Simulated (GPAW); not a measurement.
# S K ELNES/XANES of CaS (Oldhamite, Fm-3m) from DFT

What does one-electron theory with a core hole give for the S K edge of CaS (Oldhamite, Fm-3m)?

Main program and level: GPAW 26.7.0; X-ray absorption from dipole matrix elements to empty bands, plane-wave PAW PBE.

The database entry behind the starting cell differs from later determinations by our own check (0.1 to 0.3 % short, probably kX units), so it need not match the best structure at ambient conditions.

**1. The starting structure**

The structure is cubic, space group Fm-3m (No. 225). The conventional cell has a = 5.686 Å, b = 5.686 Å, c = 5.686 Å, α = 90.00°, β = 90.00°, γ = 90.00°. Nearest to Ca lie 6 S at 2.84 Å. S has 6 Ca at 2.84 Å nearest. Farther neighbours and most contacts between anions are not listed.

**2. Ground state of the crystal**

A plain self-consistent run shows whether there is a gap, which decides the set-up of the core-hole run.

Contents of scf.py:

```python
import numpy as np
from ase import Atoms
from ase.parallel import parprint, paropen
from gpaw import GPAW, PW, FermiDirac, Mixer, MixerDif, setup_paths
from gpaw.test import gen
setup_paths.insert(0, '.')
gen('S', name='nch1s', xcname='PBE', corehole=(1, 0, 0), write_xml=True)
from gpaw.mpi import world
world.barrier()

atoms = Atoms('CaS',
    cell=[[0, 2.843, 2.843],
     [2.843, 0, 2.843],
     [2.843, 2.843, 0]],
    scaled_positions=[[0, 0, 0],
     [0.5, 0.5, 0.5]],
    pbc=True)
atoms.calc = calc = GPAW(legacy_gpaw=True, mode=PW(430, force_complex_dtype=True), xc='PBE', setups={1: 'nch1s'},
    kpts={'size': (8, 8, 8), 'gamma': True}, occupations=FermiDirac(0.05),
    charge=0, mixer=Mixer(0.1, 5, 50), maxiter=150,
    convergence={'density': 0.0001, 'eigenstates': 1e-6}, txt='scf.txt')
energy = atoms.get_potential_energy() + calc.get_reference_energy()
ef = calc.get_fermi_level()
out = dict(energy=energy, fermi=ef, forces=atoms.get_forces().tolist())
parprint(f'all-electron energy {energy:.4f} eV, Fermi level {ef:.4f} eV')
ev = np.array([[calc.get_eigenvalues(k, s) for k in range(len(calc.get_ibz_k_points()))] for s in range(calc.get_number_of_spins())])
out['homo'], out['lumo'], out['counts'] = ev[ev < ef].max(), ev[ev > ef].min(), sorted(set((ev < ef).sum((0, 2)).tolist()))
out['filled'] = (ev[:, 0] < ef).sum(1).tolist()
import json
with paropen('out.json', 'w') as f:
    json.dump(out, f)
```

Launch:

```sh
> OMP_NUM_THREADS=1 mpirun -n 4 gpaw python scf.py
```

Numbers of over 12 decimals in the logs are rounded to 6 here.

What it wrote:

```text
Input parameters:
  convergence: {density: 0.0001,
                eigenstates: 1e-06}
  kpts: {gamma: True,
         size: (8, 8, 8)}
  maxiter: 150
  mixer: {backend: pulay,
          beta: 0.1,
          method: separate,
          nmaxold: 5,
          weight: 50}
  mode: {ecut: 430.0,
         force_complex_dtype: True,
         name: pw}
  occupations: {fixmagmom: False,
                name: fermi-dirac,
                width: 0.05}
  setups: {1: nch1s}
  xc: PBE

Initialize ...

[... PAW data sets ...]

Reference energy: -29368.489431  # eV

Spin-paired calculation

[... convergence settings ...]
Symmetries present (total): 48
  [... symmetry matrices ...]

512 k-points: 8 x 8 x 8 Monkhorst-Pack grid + [1/16,1/16,1/16]
29 k-points in the irreducible part of the Brillouin zone
       k-points in crystal coordinates                weights
   0:     0.00000000    0.00000000    0.00000000          1/512
   1:     0.12500000    0.12500000    0.00000000          6/512
   2:     0.12500000    0.12500000    0.12500000          8/512
   3:     0.25000000    0.12500000    0.12500000         12/512
   4:     0.25000000    0.25000000    0.00000000          6/512
   5:     0.25000000    0.25000000    0.12500000         24/512
   6:     0.25000000    0.25000000    0.25000000          8/512
   7:     0.37500000    0.25000000   -0.37500000         24/512
   8:     0.37500000    0.25000000    0.12500000         24/512
   9:     0.37500000    0.25000000    0.25000000         24/512
          ...
  28:     0.50000000    0.50000000    0.50000000          4/512

Wave functions: Plane wave expansion
  Cutoff energy: 430.000 eV
  Number of coefficients (min, max): 912, 950
  Pulay-stress correction: 0.000000 eV/Ang^3 (de/decut=0.000000)
  Using FFTW library
  Wavefunction extrapolation:
    Improved wavefunction reuse through dual PAW basis

Occupation numbers: Fermi-Dirac:
  width: 0.0500  # eV

Eigensolver
   Davidson(niter=2)

Densities:
  Coarse grid: 20*20*20 grid
  Fine grid: 40*40*40 grid
  Total Charge: 0.000000

Density mixing:
  Method: separate
  Backend: pulay
  Linear mixing parameter: 0.1
  old densities: 5
  Width of damping distribution: 1.1
  Damping of long wavelength oscillations: 50

[... Hamiltonian set-up ...]
Number of atoms: 2
Number of atomic orbitals: 9
Number of bands in calculation: 9
Number of valence electrons: 16
Bands to converge: occupied

... initialized

Initializing position-dependent things.

Density initialized from atomic densities
Creating initial wave functions:
  9 bands from LCAO basis set

                S

       Ca

Atomic positions and initial magnetic moments

Positions:
   0 Ca     0.000000    0.000000    0.000000    ( 0.0000,  0.0000,  0.0000)
   1 S      2.843000    2.843000    2.843000    ( 0.0000,  0.0000,  0.0000)

Unit cell:
           periodic     x           y           z      points  spacing
  1. axis:    yes    0.000000    2.843000    2.843000    20     0.1641
  2. axis:    yes    2.843000    0.000000    2.843000    20     0.1641
  3. axis:    yes    2.843000    2.843000    0.000000    20     0.1641

  Lengths:   4.020609   4.020609   4.020609
  Angles:   60.000000  60.000000  60.000000

Effective grid spacing dv^(1/3) = 0.1791

iter:   1   -10.406455
iter:   2   -10.427726   -0.77  -1.10
iter:   3   -10.385515   -1.16  -1.22
iter:   4   -10.478821   -1.25  -1.41
iter:   5   -10.435255   -2.46  -1.71
iter:   6   -10.428661   -3.01  -2.05
iter:   7   -10.430042c  -4.28  -2.51
iter:   8   -10.428370c  -3.37  -2.42
iter:   9   -10.428410c  -4.41  -3.75
iter:  10   -10.428414c  -5.23  -3.52
iter:  11   -10.428420c  -5.76  -3.47
iter:  12   -10.428428c  -6.09c -3.38
iter:  13   -10.428427c  -6.95c -3.31
iter:  14   -10.428415c  -6.60c -3.31
iter:  15   -10.428514c  -5.00  -3.40
iter:  16   -10.428536c  -5.75  -3.05
iter:  17   -10.428528c  -6.87c -3.00
iter:  18   -10.428396c  -4.57  -3.00
iter:  19   -10.428400c  -5.37  -3.75
iter:  20   -10.428405c  -6.02c -3.81
iter:  21   -10.428402c  -6.45c -3.78
iter:  22   -10.428404c  -5.97  -4.17c
iter:  23   -10.428403c  -7.37c -4.01c

Converged after 23 iterations.

Dipole moment: (0.000000, 0.000000, 0.000000) |e|*Ang

Energy contributions relative to reference atoms: (reference = -29368.489431)

Kinetic:        +11.056982
Potential:       -8.931638
External:        +0.000000
XC:             -12.018591
Entropy (-ST):   -0.000000
Local:           -0.535156
SIC:             +0.000000
--------------------------
Free energy:    -10.428403
Extrapolated:   -10.428403

Showing only first 2 kpts
 Kpt  Band  Eigenvalues  Occupancy
  0     6      4.23078    2.00000
  0     7      4.23078    2.00000
  0     8      8.41437    0.00000

  1     6      4.03101    2.00000
  1     7      4.03101    2.00000
  1     8      8.84420    0.00000

Fermi level: 5.66168

Gap: 2.373 eV
Transition (v -> c):
  (s=0, k=0, n=7, [0.00, 0.00, 0.00]) -> (s=0, k=24, n=8, [0.50, 0.50, 0.00])
Direct/indirect transitions are different
Direct gap: 3.184 eV
Transition at: (s=0, k=24, n=7, [0.50, 0.50, 0.00])

Forces in eV/Ang:
  0 Ca    0.00000    0.00000    0.00000
  1 S     0.00000    0.00000    0.00000
Scalar-relativistic atomic PBE calculation for S (Sulfur, Z=16)
Core hole in 1s state (1s occupation: 2.0)
450 radial gridpoints.
|------------------------------------------------|
|------------------------------------------------|
[... the atom generator's iteration count ...]

Energy contributions:
-------------------------
Kinetic:     +400.475044
XC:           -25.464799
Potential:   -774.020431
-------------------------
Total:       -399.010186

state      eigenvalue         ekin         rmax
-----------------------------------------------
1s^2.0 :   -88.400017   122.217219        0.063
2s^2.0 :    -7.779192    18.562705        0.388
2p^6.0 :    -5.751522    17.633089        0.326
3s^2.0 :    -0.634076     2.729428        1.412
3p^4.0 :    -0.257545     1.914451        1.605
-----------------------------------------------
(units: Bohr and Hartree)

Generating PAW setup
Kinetic energy of the core from tauc = 388.453022
Cutoffs:
rc(s)=1.840
rc(p)=1.850
rc(d)=1.700
rc(vbar)=1.720
rc(comp)=1.430
rc(nct)=1.850

Kinetic energy of the core states: 387.358382
Charge: 0.0
Core electrons: 10.0
Valence electrons: 6.0
Pseudo-core charge: 0.058697
Shape function alpha=4.890
Pseudo-electron charge 6.443685
state    eigenvalue         norm
--------------------------------
3s(2) :    -0.634076     1.192540
*s    :     0.365924
3p(4) :    -0.257545     0.999977
*p    :     0.742455
*d    :     0.000000
--------------------------------

Diagonalizing with gridspacing h=0.050

state   all-electron     PAW
-------------------------------
3s:      -0.634076    -0.634693
3p:      -0.257545    -0.257957
*d:                    0.042231
*f:                    0.074234
-------------------------------
all-electron energy -29378.9178 eV, Fermi level 5.6617 eV
```

The job ended after 5.3 s (4 MPI ranks of Intel Xeon Platinum 8488C (Sapphire Rapids), shared host; peak memory 0.16 GiB).

The mesh shows a gap of 2.37 eV, so the hole is first treated in a charged cell, without the excited electron.

**3. Spectrum without a core hole, S atom 2**

This cheap baseline ignores the attraction of the hole: it shows the absorber's empty states as they are in the ground state. The data set with a hole of occupation 0 only carries the core orbital.

The absorber has 6 Ca at 2.84 Å (octahedral, site symmetry m-3m).

Contents of xas.py:

```python
import numpy as np
from ase import Atoms
from ase.parallel import parprint, paropen
from gpaw import GPAW, PW, FermiDirac, Mixer, MixerDif, setup_paths
from gpaw.test import gen
setup_paths.insert(0, '.')
gen('S', name='nch1s', xcname='PBE', corehole=(1, 0, 0), write_xml=True)
from gpaw.mpi import world
world.barrier()

atoms = Atoms('CaS',
    cell=[[0, 2.843, 2.843],
     [2.843, 0, 2.843],
     [2.843, 2.843, 0]],
    scaled_positions=[[0, 0, 0],
     [0.5, 0.5, 0.5]],
    pbc=True)
atoms.calc = calc = GPAW(legacy_gpaw=True, mode=PW(430, force_complex_dtype=True), xc='PBE', setups={1: 'nch1s'},
    kpts={'size': (8, 8, 8), 'gamma': True}, occupations=FermiDirac(0.02),
    charge=0, mixer=Mixer(0.1, 5, 50), maxiter=150,
    convergence={'density': 0.0001, 'eigenstates': 1e-6}, txt='scf.txt')
energy = atoms.get_potential_energy() + calc.get_reference_energy()
ef = calc.get_fermi_level()
out = dict(energy=energy, fermi=ef, forces=atoms.get_forces().tolist())
parprint(f'all-electron energy {energy:.4f} eV, Fermi level {ef:.4f} eV')
ev = np.array([[calc.get_eigenvalues(k, s) for k in range(len(calc.get_ibz_k_points()))] for s in range(calc.get_number_of_spins())])
out['homo'], out['lumo'], out['counts'] = ev[ev < ef].max(), ev[ev > ef].min(), sorted(set((ev < ef).sum((0, 2)).tolist()))
out['filled'] = (ev[:, 0] < ef).sum(1).tolist()

from ase.units import Ha
from gpaw.xas import dipole_matrix_elements
nb = int(calc.get_number_of_electrons() / 2) + 31
top = nb
nscf = calc.fixed_density(kpts={'size': (7, 7, 7), 'gamma': True},
    convergence={'eigenstates': 1.0}, txt='nscf.txt')
nscf.diagonalize_full_hamiltonian(nbands=nb)
cell = atoms.cell.array
ops = [cell.T @ U.T @ np.linalg.inv(cell.T) for U in nscf.wfs.kd.symmetry.op_scc]
filled = [8]  # bands filled in the ground state, by spin
E = np.arange(-25, 34, 0.1)
fwhm = np.interp(E, [4, 25], [0.9, 3.5])
Y, X, zero, highest = 0, 0, 1e9, 1e9
for spin in range(nscf.get_number_of_spins()):
    wfs = nscf.wfs
    mine = wfs.bd.get_slice()  # this rank's bands
    A = dipole_matrix_elements(wfs.setups[1])
    eps = np.zeros((wfs.kd.nibzkpts, nb))
    d = np.zeros((3, A.shape[1], wfs.kd.nibzkpts, nb), complex)
    for kpt in wfs.kpt_u:
        if kpt.s == spin and 1 in kpt.P_ani:
            eps[kpt.k, mine] = kpt.eps_n * Ha
            d[:, :, kpt.k, mine] = (kpt.weight * wfs.nspins / 2) ** 0.5 * np.inner(A, kpt.P_ani[1])
    world.sum(eps)
    world.sum(d)
    T = np.einsum('amkn,bmkn->abkn', d, d.conj()).real
    T = sum(np.einsum('ai,ijkn,bj->abkn', R, T, R) for R in ops) / len(ops)
    empty = np.ones_like(eps, bool) & (np.arange(nb) >= filled[spin])
    zero, highest = min(zero, eps[empty].min()), min(highest, eps[:, top - 1].min())
    lines = [(eps, T, empty)] if spin == 0 else lines + [(eps, T, empty)]
for eps, T, empty in lines:
    f = np.einsum('aakn->akn', T).reshape(3, -1)
    x = eps.ravel() - zero
    w = np.interp(x, E, fwhm) / 2.35482
    g = np.exp(-0.5 * ((E[:, None] - x) / w) ** 2) / (w * (2 * np.pi) ** 0.5)
    Y = Y + (f * empty.ravel()) @ g.T
    X = X + (f * ~empty.ravel()) @ g.T
out.update(E=E.round(2).tolist(), xas=Y.tolist(), xes=X.tolist(), zero=zero, valid=highest - zero, nk=len(eps), nb=nb)
for i in range(0, len(E), 10):
    parprint(f'{E[i]:7.2f}', *(f'{v:10.3e}' for v in Y[:, i]))
import json
with paropen('out.json', 'w') as f:
    json.dump(out, f)
```

Launch:

```sh
> OMP_NUM_THREADS=1 mpirun -n 4 gpaw python xas.py
```

What it wrote:

```text
Input parameters:
  convergence: {density: 0.0001,
                eigenstates: 1e-06}
  kpts: {gamma: True,
         size: (8, 8, 8)}
  maxiter: 150
  mixer: {backend: pulay,
          beta: 0.1,
          method: separate,
          nmaxold: 5,
          weight: 50}
  mode: {ecut: 430.0,
         force_complex_dtype: True,
         name: pw}
  occupations: {fixmagmom: False,
                name: fermi-dirac,
[...]
*p    :     0.742455
*d    :     0.000000
--------------------------------

Diagonalizing with gridspacing h=0.050

state   all-electron     PAW
-------------------------------
3s:      -0.634076    -0.634693
3p:      -0.257545    -0.257957
*d:                    0.042231
*f:                    0.074234
-------------------------------
all-electron energy -29378.9178 eV, Fermi level 5.7117 eV
[...]
32.00  1.775e-06  1.775e-06  1.775e-06
  33.00  1.333e-06  1.333e-06  1.333e-06
[key lines of the parts left out:]
Converged after 23 iterations.
Dipole moment: (0.000000, 0.000000, 0.000000) |e|*Ang
Free energy:    -10.428403
Fermi level: 5.71168
```

Wall time 11 s (4 MPI ranks); peak memory 0.26 GiB.

The S K spectrum, S atom 2, no core hole (energy from the lowest empty level; intensity scaled to a mean of 1 over the first 20 eV):

| E (eV) | intensity |
| --- | --- |
| -2.0 | 0.00 |
| -1.4 | 0.00 |
| -0.8 | 0.00 |
| -0.2 | 0.01 |
| 0.4 | 0.08 |
| 1.0 | 0.22 |
| 1.6 | 0.43 |
| 2.2 | 0.60 |
| 2.8 | 0.81 |
| 3.4 | 1.37 |
| 4.0 | 1.75 |
| 4.6 | 1.14 |
| 5.2 | 1.28 |
| 5.8 | 1.34 |
| 6.4 | 1.57 |
| 7.0 | 1.99 |
| 7.6 | 2.20 |
| 8.2 | 2.04 |
| 8.8 | 1.44 |
| 9.4 | 0.83 |
| 10.0 | 0.59 |
| 10.6 | 0.62 |
| 11.2 | 0.71 |
| 11.8 | 0.74 |
| 12.4 | 0.72 |
| 13.0 | 0.70 |
| 13.6 | 0.71 |
| 14.2 | 0.74 |
| 14.8 | 0.84 |
| 15.4 | 1.03 |
| 16.0 | 1.19 |
| 16.6 | 1.22 |
| 17.2 | 1.08 |
| 17.8 | 0.89 |
| 18.4 | 0.75 |
| 19.0 | 0.71 |
| 19.6 | 0.74 |
| 20.2 | 0.79 |
| 20.8 | 0.83 |
| 21.4 | 0.83 |
| 22.0 | 0.79 |
| 22.6 | 0.76 |
| 23.2 | 0.77 |
| 23.8 | 0.88 |
| 24.4 | 1.06 |
| 25.0 | 1.31 |
| 25.6 | 1.55 |
| 26.2 | 1.73 |
| 26.8 | 1.78 |
| 27.4 | 1.69 |
| 28.0 | 1.51 |
| 28.6 | 1.29 |
| 29.2 | 1.08 |
| 29.8 | 0.92 |
| 30.4 | 0.81 |

Main maxima below 24 eV (height): 4.0 eV (1.75), 7.7 eV (2.21), 16.4 eV (1.23) and 21.0 eV (0.84). A K edge sees empty p states on the absorber.

The same matrix elements for filled bands give the S K emission of S atom 2 (ground-state approximation; energy from the lowest empty level, largest value 1):

| E (eV) | emission |
| --- | --- |
| -24.00 | 0.00 |
| -23.25 | 0.00 |
| -22.50 | 0.00 |
| -21.75 | 0.00 |
| -21.00 | 0.00 |
| -20.25 | 0.00 |
| -19.50 | 0.00 |
| -18.75 | 0.00 |
| -18.00 | 0.00 |
| -17.25 | 0.00 |
| -16.50 | 0.00 |
| -15.75 | 0.00 |
| -15.00 | 0.00 |
| -14.25 | 0.00 |
| -13.50 | 0.00 |
| -12.75 | 0.00 |
| -12.00 | 0.00 |
| -11.25 | 0.00 |
| -10.50 | 0.00 |
| -9.75 | 0.00 |
| -9.00 | 0.00 |
| -8.25 | 0.00 |
| -7.50 | 0.00 |
| -6.75 | 0.00 |
| -6.00 | 0.01 |
| -5.25 | 0.23 |
| -4.50 | 0.46 |
| -3.75 | 0.91 |
| -3.00 | 0.60 |
| -2.25 | 0.07 |
| -1.50 | 0.00 |
| -0.75 | 0.00 |
| 0.00 | 0.00 |
| 0.75 | 0.00 |
| 1.50 | 0.00 |
| 2.25 | 0.00 |
| 3.00 | 0.00 |

Emission maxima: -3.6 eV (1.00).

**4. Supercell without a hole, the energy reference**

The photon energy needs a difference of total energies, so the cell and mesh of the coming hole run are first run without a hole.

Edit scf.py of step 2 so:

```diff
@@ -10,11 +10,17 @@
 
-atoms = Atoms('CaS',
-    cell=[[0, 2.843, 2.843],
-     [2.843, 0, 2.843],
-     [2.843, 2.843, 0]],
+atoms = Atoms('Ca4S4',
+    cell=[[0, 0, 5.686],
+     [5.686, 0, 0],
+     [0, 5.686, 0]],
     scaled_positions=[[0, 0, 0],
-     [0.5, 0.5, 0.5]],
+     [0, 0.5, 0.5],
+     [0.5, 0.5, 0],
+     [0.5, 0, 0.5],
+     [0.5, 0.5, 0.5],
+     [0.5, 0, 0],
+     [0, 0, 0.5],
+     [0, 0.5, 0]],
     pbc=True)
-atoms.calc = calc = GPAW(legacy_gpaw=True, mode=PW(430, force_complex_dtype=True), xc='PBE', setups={1: 'nch1s'},
-    kpts={'size': (8, 8, 8), 'gamma': True}, occupations=FermiDirac(0.05),
+atoms.calc = calc = GPAW(legacy_gpaw=True, mode=PW(430, force_complex_dtype=True), xc='PBE', setups={4: 'nch1s'},
+    kpts={'size': (3, 3, 3), 'gamma': True}, occupations=FermiDirac(0.02),
     charge=0, mixer=Mixer(0.1, 5, 50), maxiter=150,
```

Launch:

```sh
> OMP_NUM_THREADS=1 mpirun -n 4 gpaw python scf.py
```

What it wrote:

```text
Input parameters:
  convergence: {density: 0.0001,
                eigenstates: 1e-06}
  kpts: {gamma: True,
         size: (3, 3, 3)}
  maxiter: 150
  mixer: {backend: pulay,
          beta: 0.1,
          method: separate,
          nmaxold: 5,
          weight: 50}
  mode: {ecut: 430.0,
         force_complex_dtype: True,
         name: pw}
  occupations: {fixmagmom: False,
                name: fermi-dirac,
[...]
3s(2) :    -0.634076     1.192540
*s    :     0.365924
3p(4) :    -0.257545     0.999977
*p    :     0.742455
*d    :     0.000000
--------------------------------

Diagonalizing with gridspacing h=0.050

state   all-electron     PAW
-------------------------------
3s:      -0.634076    -0.634693
3p:      -0.257545    -0.257957
*d:                    0.042231
*f:                    0.074234
-------------------------------
all-electron energy -117515.6556 eV, Fermi level 5.7118 eV
[key lines of the parts left out:]
Converged after 16 iterations.
Dipole moment: (-0.000000, -0.000000, -0.000000) |e|*Ang
Free energy:    -41.698762
Fermi level: 5.71176
```

Elapsed: 6.7 s, on 4 MPI ranks; peak memory 0.21 GiB.

Reference energy: -117515.656 eV with the cores included.

(Part 1 of 2 ends here.)

[Banner, clock and machine lines of the logs are left out without a mark of their own.]

[Logs are printed without paths, hosts, clocks, repeated set-up lines and the standing remarks that a program may print on its own settings, such as how far it seeks lower states.]

[Hosts, paths, dates, database ids (printed as entryN), source tags and the programs' standing remarks are cut or masked in the printed files.]

[Lists of maxima count a maximum above −3 eV only where it reaches 4 % of the highest in the window and stands out from its surroundings by 2 % of it (1.5 % where it reaches 55 %); shoulders and weaker maxima are passed over, and of the rest the first, up to two pre-edge ones and the few strongest are named.]
